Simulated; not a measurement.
## BN (F-43m): free strain along [001] against strain, fitted and tested on a withheld row

System: BN (F-43m), 1 B and 1 N in the cell. From the study “BN (F-43m): modes against biaxial strain in the (001) plane”.

Method: DFT PBE, scalar-relativistic, plane waves, PAW; PAW set soft_1. Settings shared by all rows: cutoff 420 eV, 12×12×12 k-mesh. Only the zone centre was solved, so an instability at another wavevector cannot show here.

Stress is positive in compression; energies are extrapolated to zero smearing, and E0 is that at rest; the axis is the normal of the plane; the edges not held and the atoms are relaxed in each cell.

The table, with one value held back:

| strain (%) | free strain along [001] (%) |
| --- | --- |
| -4 | 1.695 |
| -3 | 1.276 |
| -2 | 0.853 |
| -1 | 0.427 |
| 0 | 0.000 |
| 1 | -0.432 |
| 2 | ? |
| 3 | -1.306 |
| 4 | -1.748 |

Choose a law, fit it, and give the withheld free strain along [001] (strain = 2 %).

**Law.** A free edge answers a strain in proportion at first, so a cubic holds the ratio and its change. In symbols, y = c0 + c1 x + c2 x² + c3 x³, both in %, with free strain along [001] in %.

**Fit.** Least squares on 8 rows gives c0 = -5.5767e-4, c1 = -0.42994, c2 = -0.0016188 and c3 = -2.9512e-5.

| strain (%) | computed | fit | computed − fit |
| --- | --- | --- | --- |
| -4 | 1.695 | 1.6952 | -0.0002 |
| -3 | 1.276 | 1.2755 | 0.0005 |
| -2 | 0.853 | 0.8531 | -0.0001 |
| -1 | 0.427 | 0.4278 | -0.0008 |
| 0 | 0.000 | -0.0006 | 0.0006 |
| 1 | -0.432 | -0.4321 | 0.0001 |
| 3 | -1.306 | -1.3057 | -0.0003 |
| 4 | -1.748 | -1.7481 | 0.0001 |

At zero strain the ratio is −c1 = 0.43, which for a (001) plane of a cubic crystal is 2 C12/C11.

**Prediction.** At strain = 2 % the law predicts -0.8671 %. The computed value is -0.867 %, within one unit of its last digit of the prediction. The row lies between fitted rows, so this is an interpolation. The miss is of the size of the rounding of the printed values.

Wall times in the study that this comes from, which may hold more runs than are used here (PBE, BN, 2 atoms, k-mesh 12×12×12, cutoff 420 eV), all on 4 threads of Intel Xeon at 2.50GHz (Skylake/Cascade Lake), shared host:

| run | runs | wall time |
| --- | --- | --- |
| cell relaxation | 10 | 2.9 to 13 s each |
| DFPT phonons | 9 | 12 to 39 s each |

[Hosts, paths, dates, database ids (printed as entryN), source tags and the programs' standing remarks are cut or masked in the printed files.]
